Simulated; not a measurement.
# Trilayer H-MoS2 in a field along the normal: induced dipole (PBEsol)

A gate puts a field across trilayer H-MoS2. How large is the induced dipole, and what happens to the gap?

All values are computed: unnamed code, PBEsol, plane waves, no spin–orbit coupling; sawtooth field with a dipole correction, atoms held at their zero-field places, cell area 8.7 Å². The field is the one in the vacuum. Energy changes count from the zero-field run.

| field (V/Å) | dipole (e·Å) | energy change (meV) | gap on the path (eV) |
| --- | --- | --- | --- |
| 0.05 | 0.037 | -0.9 | 0.73 |
| 0.1 | ? | ? | ? |
| 0.2 | 0.147 | -14.7 | 0.60 |
| 0.3 | 0.221 | -33.1 | 0.51 |
| 0.4 | 0.295 | -58.9 | 0.41 |

**Fit.** A least-squares line through the shown values, as rounded, is dipole = 0.000 + 0.737 × field (V/Å); it misses them by 0.000 e·Å at most. The fit misses the rows by 0.000 e·Å on average, and their plain mean by 0.083 e·Å, so the fit does better. The slope is the electronic polarisability of the cell, α = 0.737 e·Å²/V. It also sets the energy, −αF²/2 for a sheet without a dipole of its own: -59.0 meV at 0.4 V/Å. From the weakest to the strongest field the gap on the path changes by -0.32 eV, since the field shifts the levels of one sheet against the other.

**The withheld row.** The prediction is 0.000 + 0.737 × (0.1) = 0.074 e·Å. The run gave dipole 0.074 e·Å, energy change -3.7 meV, gap on the path 0.69 eV. The miss in dipole is +0.000 e·Å, within the scatter of the fitted rows. The mean of the shown rows would have missed by -0.101 e·Å.

Ions don't move, so the lattice part of the screening is missing; semilocal functionals overestimate polarisabilities somewhat.

Measured cost of this study's runs, whether or not they are used above (MoS2, 9 atoms, k-mesh 12×12×1, cutoff 420 eV), all on 4 threads of Arm Neoverse V2, shared host:

| run | level | runs | wall time |
| --- | --- | --- | --- |
| relaxation of atoms | PBEsol+D3(BJ) | 1 | 23 s |
| SCF, states at listed k-points and DOS | PBEsol | 1 | 20 s |
| SCF and bands | PBEsol | 5 | 21 to 24 s each |
